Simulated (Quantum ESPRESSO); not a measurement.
# Monolayer T-MgBr2: surface electronic structure, part 6 of 7

Wanted: the bands by layer, the work function or ionisation potential, and valence spectra of monolayer T-MgBr2.

Quantum ESPRESSO 7.5; DFT, PBEsol, plane waves, ultrasoft GBRV pseudopotentials, scalar-relativistic.

So far. Step 2 (The crystal that the slab is cut from): At this level the gap is 4.12 eV on the k-mesh of the self-consistent run, which can miss the band edges.

### 7. Bands by layer (continued)

Peaks of A(k,E) at the labelled points: for each region the eleven nearest the zero at most, each over 6 % of that point's highest, and the highest may be left out; weight and spread sum the levels within three half widths or 0.3 eV, so near peaks share levels. Peaks of the spectral function, the first 40 of 68 rows:

| point | weight on | E (eV) | A (1/eV) | weight near the peak | rms spread of levels (eV) |
| --- | --- | --- | --- | --- | --- |
| K | total | -3.03 | 3.444 | 1 | 0 |
| K | total | -2.51 | 6.579 | 2 | 0 |
| K | total | -1.89 | 3.406 | 1 | 0 |
| K | total | -0.75 | 6.363 | 2 | 0 |
| K | total | 6.43 | 3.204 | 1 | 0 |
| K | total | 8.03 | 6.379 | 2 | 0 |
| K | top | -3.03 | 0.95 | 0.275 | 0 |
| K | top | -2.51 | 1.865 | 0.565 | 0 |
| K | top | -1.89 | 1.184 | 0.352 | 0 |
| K | top | -0.75 | 1.949 | 0.613 | 0 |
| K | top | 6.43 | 0.73 | 0.228 | 0 |
| K | top | 8.03 | 1.522 | 0.477 | 0 |
| K | middle | -3.03 | 0.866 | 0.251 | 0 |
| K | middle | -2.51 | 1.751 | 0.537 | 0 |
| K | middle | -1.89 | 0.392 | 0.104 | 0 |
| K | middle | -0.75 | 1.519 | 0.478 | 0 |
| K | middle | 6.43 | 1.543 | 0.482 | 0 |
| K | middle | 8.03 | 2.789 | 0.875 | 0 |
| Γ | total | -3.05 | 3.19 | 1 | 0 |
| Γ | total | -0.61 | 4.076 | 3 | 0.133 |
| Γ | total | -0.33 | 7.258 | 3 | 0.133 |
| Γ | total | -0.01 | 6.945 | 2 | 0 |
| Γ | total | 4.87 | 3.232 | 1 | 0 |
| Γ | total | 5.97 | 3.262 | 1 | 0 |
| Γ | total | 7.07 | 5.351 | 2 | 0.045 |
| Γ | total | 8.05 | 3.244 | 1 | 0 |
| Γ | top | -3.05 | 0.798 | 0.25 | 0 |
| Γ | top | -0.61 | 1.209 | 0.943 | 0.13 |
| Γ | top | -0.33 | 2.376 | 0.943 | 0.13 |
| Γ | top | -0.01 | 2.404 | 0.697 | 0 |
| Γ | top | 4.87 | 0.886 | 0.274 | 0 |
| Γ | top | 5.97 | 0.959 | 0.295 | 0 |
| Γ | top | 7.09 | 1.388 | 0.497 | 0.042 |
| Γ | top | 8.05 | 0.714 | 0.219 | 0 |
| Γ | middle | -3.05 | 1.347 | 0.424 | 0 |
| Γ | middle | -0.61 | 0.959 | 0.568 | 0.141 |
| Γ | middle | -0.33 | 1.135 | 0.568 | 0.141 |
| Γ | middle | -0.01 | 0.835 | 0.23 | 0 |
| Γ | middle | 4.87 | 0.855 | 0.266 | 0 |
| Γ | middle | 5.97 | 0.696 | 0.216 | 0 |

States with weight above 0.08 nearest the zero at K of the zone, within the window kept, -3.5 to 8.2 eV (levels that the program groups as degenerate share a row):

| E (eV) | weight, total | weight, top | weight, middle |
| --- | --- | --- | --- |
| -3.03 | 1.00 | 0.28 | 0.25 |
| -2.51 | 2.00 | 0.56 | 0.54 |
| -1.89 | 1.00 | 0.35 | 0.10 |
| -0.74 | 2.00 | 0.61 | 0.48 |
| 6.42 | 1.00 | 0.23 | 0.48 |
| 8.03 | 2.00 | 0.48 | 0.88 |

States with weight above 0.08 nearest the zero at Γ of the zone, within the window kept, -3.5 to 8.2 eV (levels that the program groups as degenerate share a row):

| E (eV) | weight, total | weight, top | weight, middle |
| --- | --- | --- | --- |
| -3.04 | 1.00 | 0.25 | 0.42 |
| -0.61 | 1.00 | 0.29 | 0.26 |
| -0.33 | 2.00 | 0.66 | 0.31 |
| 0.00 | 2.00 | 0.70 | 0.23 |
| 4.87 | 1.00 | 0.27 | 0.27 |
| 5.97 | 1.00 | 0.29 | 0.22 |
| 7.01 | 1.00 | 0.17 | 0.03 |
| 7.11 | 1.00 | 0.33 | 0.06 |
| 8.06 | 1.00 | 0.22 | 0.06 |

States with weight above 0.08 nearest the zero at M of the zone, within the window kept, -3.5 to 8.2 eV (levels that the program groups as degenerate share a row):

| E (eV) | weight, total | weight, top | weight, middle |
| --- | --- | --- | --- |
| -3.52 | 1.00 | 0.28 | 0.26 |
| -2.96 | 1.00 | 0.30 | 0.23 |
| -1.32 | 1.00 | 0.30 | 0.28 |
| -1.14 | 1.00 | 0.31 | 0.19 |
| -0.69 | 1.00 | 0.29 | 0.28 |
| -0.47 | 1.00 | 0.36 | 0.10 |
| 5.45 | 1.00 | 0.22 | 0.41 |
| 6.69 | 1.00 | 0.27 | 0.29 |
| 7.14 | 1.00 | 0.26 | 0.36 |

### 8. Constant-energy maps: self-consistent run

Analysers record intensity over the zone at fixed energy, so the same weights are taken on a square grid of wave vectors.

File scf.in:

```
&control
  calculation = 'scf'
  prefix = 'pes'
  outdir = './tmp'
  pseudo_dir = './pp'
  tprnfor = .true.
/
&system
  ibrav = 0
  nat = 3
  ntyp = 2
  ecutwfc = 40.0
  ecutrho = 200.0
  occupations = 'smearing'
  nbnd = 20
  smearing = 'fd'
  degauss = 0.00147
/
&electrons
  conv_thr = 3e-09
  mixing_beta = 0.3
  electron_maxstep = 120
  mixing_mode = 'local-TF'
/
ATOMIC_SPECIES
Br 79.9040 br_pbesol_v1.4.uspp.F.UPF
Mg 24.3050 mg_pbesol_v1.4.uspp.F.UPF
CELL_PARAMETERS angstrom
 3.781173420 0.000000000 0.000000000
 -1.890586710 3.274592240 0.000000000
 0.000000000 0.000000000 18.130000000
ATOMIC_POSITIONS crystal
Br 0.333333330 0.666666670 0.583238250
Mg 0.000000000 0.000000000 0.500000000
Br 0.666666670 0.333333330 0.416761750
K_POINTS automatic
12 12 1 0 0 0
```

The run is started by

```
$ OMP_NUM_THREADS=1 mpirun -n 8 pw.x -nk 8 -in scf.in > scf.out
```

The program printed:

```text
[banner, memory and clock lines left out]
Program PWSCF v.7.5 starts

          URL

     Message from routine setup:
     using ibrav=0 with symmetry is DISCOURAGED, use correct ibrav instead

     G-vector sticks info

     bravais-lattice index     =            0
     lattice parameter (alat)  =       7.1454  a.u.
     unit-cell volume          =    1514.8800 (a.u.)^3
     number of atoms/cell      =            3
     number of atomic types    =            2
     number of electrons       =        24.00
     number of Kohn-Sham states=           20
     kinetic-energy cutoff     =      40.0000  Ry
     charge density cutoff     =     200.0000  Ry
     scf convergence threshold =      3.0E-09
     mixing beta               =       0.3000
     number of iterations used =            8  local-TF  mixing
     Exchange-correlation= SLA  PW   PSX  PSC
                           (   1   4  10   8   0   0   0)

     celldm(1)=   7.145382  celldm(2)=   0.000000  celldm(3)=   0.000000
     celldm(4)=   0.000000  celldm(5)=   0.000000  celldm(6)=   0.000000

     crystal axes: (cart. coord. in units of alat)
               a(1) = (   1.000000   0.000000   0.000000 )
               a(2) = (  -0.500000   0.866025   0.000000 )
               a(3) = (   0.000000   0.000000   4.794808 )

     reciprocal axes: (cart. coord. in units 2 pi/alat)
               b(1) = (  1.000000  0.577350 -0.000000 )
               b(2) = (  0.000000  1.154701  0.000000 )
               b(3) = (  0.000000 -0.000000  0.208559 )

     PseudoPot. # 1 for Br read from file:
     ./pp/br_pbesol_v1.4.uspp.F.UPF
     Pseudo is Ultrasoft + core correction, Zval =  7.0
     Generated by new atomic code, or converted to UPF format
     Using radial grid of  879 points,  6 beta functions with:
                l(1) =   0
                l(2) =   0
                l(3) =   1
                l(4) =   1
                l(5) =   2
                l(6) =   2
     Q(r) pseudized with  8 coefficients,  rinner =    1.200   1.200   1.200
                                                       1.200   1.200

     PseudoPot. # 2 for Mg read from file:
     ./pp/mg_pbesol_v1.4.uspp.F.UPF
     Pseudo is Ultrasoft, Zval = 10.0
     Generated by new atomic code, or converted to UPF format
     Using radial grid of  821 points,  7 beta functions with:
                l(1) =   0
                l(2) =   0
                l(3) =   0
                l(4) =   1
                l(5) =   1
                l(6) =   2
                l(7) =   2
     Q(r) pseudized with  8 coefficients,  rinner =    1.200   1.200   1.200
                                                       1.200   1.200

     atomic species   valence    mass     pseudopotential
     Br                7.00    79.90400     Br( 1.00)
     Mg               10.00    24.30500     Mg( 1.00)

     12 Sym. Ops., with inversion, found

   Cartesian axes

     site n.     atom                  positions (alat units)
         1        Br     tau(   1) = (  -0.0000000   0.5773503   2.7965153  )
         2        Mg     tau(   2) = (   0.0000000   0.0000000   2.3974039  )
         3        Br     tau(   3) = (   0.5000000   0.2886751   1.9982925  )

     number of k points=    19  Fermi-Dirac smearing, width (Ry)=  0.0015
                       cart. coord. in units 2pi/alat
        k(    1) = (   0.0000000   0.0000000   0.0000000), wk =   0.0138889
        k(    2) = (   0.0000000   0.0962250   0.0000000), wk =   0.0833333
        k(    3) = (   0.0000000   0.1924501   0.0000000), wk =   0.0833333
        k(    4) = (   0.0000000   0.2886751   0.0000000), wk =   0.0833333
        k(    5) = (   0.0000000   0.3849002   0.0000000), wk =   0.0833333
        k(    6) = (   0.0000000   0.4811252   0.0000000), wk =   0.0833333
        k(    7) = (   0.0000000  -0.5773503   0.0000000), wk =   0.0416667
        k(    8) = (   0.0833333   0.1443376   0.0000000), wk =   0.0833333
        k(    9) = (   0.0833333   0.2405626   0.0000000), wk =   0.1666667
        k(   10) = (   0.0833333   0.3367877   0.0000000), wk =   0.1666667
        k(   11) = (   0.0833333   0.4330127   0.0000000), wk =   0.1666667
        k(   12) = (   0.0833333   0.5292377   0.0000000), wk =   0.1666667
        k(   13) = (   0.1666667   0.2886751   0.0000000), wk =   0.0833333
        k(   14) = (   0.1666667   0.3849002   0.0000000), wk =   0.1666667
        k(   15) = (   0.1666667   0.4811252   0.0000000), wk =   0.1666667
        k(   16) = (   0.1666667   0.5773503   0.0000000), wk =   0.0833333
        k(   17) = (   0.2500000   0.4330127   0.0000000), wk =   0.0833333
        k(   18) = (   0.2500000   0.5292377   0.0000000), wk =   0.1666667
        k(   19) = (   0.3333333   0.5773503   0.0000000), wk =   0.0277778

     Dense  grid:    72245 G-vectors     FFT dimensions: (  36,  36, 160)

     Smooth grid:    51815 G-vectors     FFT dimensions: (  30,  30, 144)

     Initial potential from superposition of free atoms

     starting charge      23.6997, renormalised to      24.0000

     negative rho (up, down):  4.336E-04 0.000E+00
     Starting wfcs are   13 randomized atomic wfcs +    7 random wfcs

     per-process dynamical memory:    57.6 Mb

     Self-consistent Calculation

     iteration #  1     ecut=    40.00 Ry     beta= 0.30
     Davidson diagonalization with overlap
     ethr =  1.00E-02,  avg # of iterations =  9.1

     Threshold (ethr) on eigenvalues was too large:
     Diagonalizing with lowered threshold

     Davidson diagonalization with overlap
     ethr =  2.99E-04,  avg # of iterations =  8.9

     negative rho (up, down):  2.947E-04 0.000E+00

     total energy              =    -206.49488060 Ry
     estimated scf accuracy    <       0.07083858 Ry

     iteration #  2     ecut=    40.00 Ry     beta= 0.30
     Davidson diagonalization with overlap
     ethr =  2.95E-04,  avg # of iterations =  1.3

     negative rho (up, down):  2.650E-04 0.000E+00

     total energy              =    -206.46502657 Ry
     estimated scf accuracy    <       0.04812104 Ry

     iteration #  3     ecut=    40.00 Ry     beta= 0.30
     Davidson diagonalization with overlap
     ethr =  2.01E-04,  avg # of iterations =  2.0

     negative rho (up, down):  1.140E-04 0.000E+00

     total energy              =    -206.47146598 Ry
     estimated scf accuracy    <       0.00336324 Ry

     iteration #  4     ecut=    40.00 Ry     beta= 0.30
     Davidson diagonalization with overlap
     ethr =  1.40E-05,  avg # of iterations = 13.9

     negative rho (up, down):  7.370E-05 0.000E+00

     total energy              =    -206.47225398 Ry
     estimated scf accuracy    <       0.00098056 Ry

     iteration #  5     ecut=    40.00 Ry     beta= 0.30
     Davidson diagonalization with overlap
     ethr =  4.09E-06,  avg # of iterations =  7.1

     negative rho (up, down):  1.828E-04 0.000E+00

     total energy              =    -206.47227714 Ry
     estimated scf accuracy    <       0.00028434 Ry

     iteration #  6     ecut=    40.00 Ry     beta= 0.30
     Davidson diagonalization with overlap
     ethr =  1.18E-06,  avg # of iterations =  4.6

     negative rho (up, down):  3.897E-04 0.000E+00

     total energy              =    -206.47227569 Ry
     estimated scf accuracy    <       0.00009013 Ry

     iteration #  7     ecut=    40.00 Ry     beta= 0.30
     Davidson diagonalization with overlap
     ethr =  3.76E-07,  avg # of iterations =  2.4

     negative rho (up, down):  4.439E-04 0.000E+00

     total energy              =    -206.47229468 Ry
     estimated scf accuracy    <       0.00001461 Ry

     iteration #  8     ecut=    40.00 Ry     beta= 0.30
     Davidson diagonalization with overlap
     ethr =  6.09E-08,  avg # of iterations =  4.7

     negative rho (up, down):  4.535E-04 0.000E+00

     total energy              =    -206.47230076 Ry
     estimated scf accuracy    <       0.00000603 Ry

     iteration #  9     ecut=    40.00 Ry     beta= 0.30
     Davidson diagonalization with overlap
     ethr =  2.51E-08,  avg # of iterations =  1.9

     negative rho (up, down):  2.943E-04 0.000E+00

     total energy              =    -206.47229852 Ry
     estimated scf accuracy    <       0.00000339 Ry

     iteration # 10     ecut=    40.00 Ry     beta= 0.30
     Davidson diagonalization with overlap
     ethr =  1.41E-08,  avg # of iterations =  3.3

     negative rho (up, down):  2.034E-04 0.000E+00

     total energy              =    -206.47229869 Ry
     estimated scf accuracy    <       0.00000028 Ry

     iteration # 11     ecut=    40.00 Ry     beta= 0.30
     Davidson diagonalization with overlap
     ethr =  1.18E-09,  avg # of iterations =  5.0

     negative rho (up, down):  1.456E-04 0.000E+00

     total energy              =    -206.47229876 Ry
     estimated scf accuracy    <       0.00000010 Ry

     iteration # 12     ecut=    40.00 Ry     beta= 0.30
     Davidson diagonalization with overlap
     ethr =  3.96E-10,  avg # of iterations =  2.1

     negative rho (up, down):  8.642E-05 0.000E+00

     total energy              =    -206.47229863 Ry
     estimated scf accuracy    <       0.00000007 Ry

     iteration # 13     ecut=    40.00 Ry     beta= 0.30
     Davidson diagonalization with overlap
     ethr =  2.96E-10,  avg # of iterations =  2.0

     negative rho (up, down):  7.984E-05 0.000E+00

     End of self-consistent calculation

          k = 0.0000 0.0000 0.0000 (  6483 PWs)   bands (ev):

   -77.6195 -44.5768 -44.5768 -44.5764 -17.6001 -17.0604  -6.8821  -4.4524
    -4.1694  -4.1694  -3.8379  -3.8379   1.0320   2.1372   3.1749   3.2661
     4.2166   5.1754   5.1754   5.3005

          k = 0.0000 0.0962 0.0000 (  6491 PWs)   bands (ev):

   -77.6194 -44.5770 -44.5768 -44.5764 -17.5647 -17.0401  -6.8470  -4.6119
    -4.2715  -4.2422  -4.0781  -3.8626   1.3208   2.4416   3.2650   3.3371
     4.2244   4.9826   5.2728   5.3176

          k = 0.0000 0.1925 0.0000 (  6459 PWs)   bands (ev):

   -77.6194 -44.5777 -44.5770 -44.5763 -17.4645 -16.9847  -6.7645  -5.1922
    -4.6285  -4.4187  -4.2903  -3.9428   1.9325   2.9662   3.4657   3.5830
     4.1867   4.8734   5.2026   5.6436

          k = 0.0000 0.2887 0.0000 (  6452 PWs)   bands (ev):

   -77.6194 -44.5786 -44.5772 -44.5761 -17.3172 -16.9109  -6.7298  -5.8785
    -5.1190  -4.6277  -4.3106  -4.0634   2.3324   2.8777   3.6502   4.0384
     4.5323   4.8882   5.4802   5.8757

          k = 0.0000 0.3849 0.0000 (  6460 PWs)   bands (ev):

   -77.6193 -44.5795 -44.5774 -44.5760 -17.1525 -16.8436  -6.9220  -6.3946
    -5.3196  -4.8131  -4.3647  -4.1866   2.0575   2.8702   3.6665   4.4403
     4.7849   5.4137   5.6551   5.8938

          k = 0.0000 0.4811 0.0000 (  6480 PWs)   bands (ev):

   -77.6193 -44.5802 -44.5776 -44.5758 -17.0106 -16.8079  -7.2284  -6.6894
    -5.2422  -4.9380  -4.4631  -4.2761   1.7324   2.8519   3.4375   4.7047
     5.3388   5.8348   5.9846   6.3035

          k = 0.0000-0.5774 0.0000 (  6496 PWs)   bands (ev):

   -77.6193 -44.5805 -44.5777 -44.5758 -16.9472 -16.8045  -7.3571  -6.7932
    -5.1580  -4.9818  -4.5293  -4.3085   1.6110   2.8550   3.3058   4.7094
     5.8052   6.1807   6.3307   6.6600

          k = 0.0833 0.1443 0.0000 (  6463 PWs)   bands (ev):

   -77.6194 -44.5775 -44.5769 -44.5763 -17.4969 -17.0022  -6.7875  -4.9694
    -4.6126  -4.2839  -4.2316  -3.9671   1.7753   2.9248   3.4090   3.4813
     4.1293   4.9439   5.0754   5.6694

          k = 0.0833 0.2406 0.0000 (  6461 PWs)   bands (ev):

[...]
4.2531   4.8589   5.2118   5.6609

          k = 0.0833 0.3368 0.0000 (  6461 PWs)   bands (ev):

[...]
4.6863   5.1244   5.5241   5.6414

          k = 0.0833 0.4330 0.0000 (  6476 PWs)   bands (ev):

[...]
5.0789   5.5757   5.8460   5.9759

          k = 0.0833 0.5292 0.0000 (  6483 PWs)   bands (ev):

[...]
5.4214   5.8975   6.4770   6.7953

          k = 0.1667 0.2887 0.0000 (  6443 PWs)   bands (ev):

[...]
4.5157   4.9808   5.2106   5.6587

          k = 0.1667 0.3849 0.0000 (  6459 PWs)   bands (ev):

[...]
5.0780   5.3841   5.5996   5.7726

          k = 0.1667 0.4811 0.0000 (  6481 PWs)   bands (ev):

[...]
5.3849   5.6556   6.2587   6.4656

          k = 0.1667 0.5774 0.0000 (  6478 PWs)   bands (ev):

   -77.6193 -44.5801 -44.5782 -44.5758 -16.9023 -16.7935  -7.1814  -6.6299
    -5.6545  -5.2685  -4.6393  -4.4583   2.2432   3.6548   3.9124   4.8962
     5.1116   6.4357   6.5180   6.8692

          k = 0.2500 0.4330 0.0000 (  6479 PWs)   bands (ev):

   -77.6193 -44.5798 -44.5784 -44.5758 -16.9658 -16.7890  -6.9653  -6.4322
    -5.8851  -5.2131  -4.8310  -4.3478   2.6235   3.7870   4.2713   5.1128
     5.4543   5.7188   5.8875   6.1926

          k = 0.2500 0.5292 0.0000 (  6489 PWs)   bands (ev):

   -77.6193 -44.5798 -44.5787 -44.5757 -16.8743 -16.7890  -6.9903  -6.4576
    -6.0865  -5.5014  -4.7076  -4.4581   2.5366   4.0125   4.2566   5.1827
     5.7305   6.1381   6.4336   6.7292

          k = 0.3333 0.5774 0.0000 (  6525 PWs)   bands (ev):

   -77.6193 -44.5793 -44.5793 -44.5757 -16.8149 -16.8149  -6.8665  -6.3474
    -6.3474  -5.7227  -4.5796  -4.5796   2.5862   4.1893   4.1893   5.7784
     6.2104   6.2104   6.3313   6.6345

     the Fermi energy is    -0.8891 ev

!    total energy              =    -206.47229866 Ry
     estimated scf accuracy    <          7.2E-10 Ry
     smearing contrib. (-TS)   =       0.00000000 Ry
     internal energy E=F+TS    =    -206.47229866 Ry

     The total energy is F=E-TS. E is the sum of the following terms:
     one-electron contribution =    -646.12770550 Ry
     hartree contribution      =     321.27322656 Ry
     xc contribution           =     -56.08273500 Ry
     ewald contribution        =     174.46491528 Ry

     convergence has been achieved in  13 iterations

     negative rho (up, down):  7.984E-05 0.000E+00

     Forces acting on atoms (cartesian axes, Ry/au):

     atom    1 type  1   force =     0.00000000    0.00000000    0.00191321
     atom    2 type  2   force =     0.00000000    0.00000000    0.00000000
     atom    3 type  1   force =     0.00000000    0.00000000   -0.00191321

     Total force =     0.002706     Total SCF correction =     0.000014

     XML data file, charge density, pseudopotentials, collected wavefunctions

                                        0.00s GPU  (     242 calls)
```

Run time: 16 s. Hardware: 8 MPI ranks of Arm Neoverse V2, shared host.

[end of part 6 of 7]

[Logs are printed without paths, hosts, clocks, repeated set-up lines and the standing remarks that a program may print on its own settings, such as how far it seeks lower states.]

[Hosts, paths, dates, database ids (printed as entryN), source tags and the programs' standing remarks are cut or masked in the printed files.]

[Maps of the electrostatic potential energy from the unnamed code leave out the sawtooth potential of an applied field or a dipole correction, so their vacuum need not be flat; work functions include it.]
